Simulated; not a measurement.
# Calculated records

YZn (Fm-3m): phonons and vibrational spectra. The structure is cubic, space group Fm-3m (No. 225). Conventional cell: a = 5.830 Å, b = 5.830 Å, c = 5.830 Å, α = 90.00°, β = 90.00°, γ = 90.00°. Y has 6 Zn at 2.91 Å nearest. Nearest to Zn lie 6 Y at 2.91 Å. Farther neighbours are not listed. The calculation used DFT PBEsol, scalar-relativistic, plane waves, PAW; PAW set soft_1, with cutoff 420 eV, 12×12×12 k-mesh, 4×4×4 q-mesh, Methfessel-Paxton occupations, smearing width 0.2 eV, PAW set soft 1 in one of its runs. The space group (within 0.01 Å) is Fm-3m and the volume per atom is 24.8 Å³. The electronic character is no gap on this mesh, the highest optical mode at the zone centre (no LO-TO term) is 156 cm⁻¹ and the lowest optical zone-centre mode is 156 cm⁻¹. The lowest mode on the q mesh (acoustic modes at Γ apart) is -70.5 cm⁻¹ and the highest frequency on the path or at a solved wavevector is 175 cm⁻¹. For “imaginary modes on the 4×4×4 q mesh” the answer is yes. It took 2 runs, 6 min in all on 4 threads of Arm Neoverse V1, shared host (the runs of this entry). Modes are clearly imaginary (beyond 10i cm⁻¹) at 4 of the 8 irreducible wavevectors, most at q = (0.25, -0.5, -0.25) (70.5i cm⁻¹), so this structure is not a minimum of the energy. The optical modes at Γ form one degenerate level at 156 cm⁻¹. The program's warnings: vibrations at or below zero. With no gap, or one that is small against the smearing, the frequencies hang on the k mesh and the smearing, most of all near Kohn anomalies. The phonon runs are without spin polarisation, although the cell has an odd electron count. The PAW files were made for PBE and serve the other functionals too. These are harmonic frequencies at zero temperature: anharmonic shifts, linewidths and thermal expansion are left out.

```xyz
2
Lattice="0.0000 2.9149 2.9149 2.9149 0.0000 2.9149 2.9149 2.9149 0.0000" Properties=species:S:1:pos:R:3 pbc="T T T"
Y     0.0000    0.0000    0.0000
Zn    2.9149    2.9149    2.9149
```

[Logs are printed without paths, hosts, clocks, repeated set-up lines and the standing remarks that a program may print on its own settings, such as how far it seeks lower states.]

[Hosts, paths, dates, database ids (printed as entryN), source tags and the programs' standing remarks are cut or masked in the printed files.]
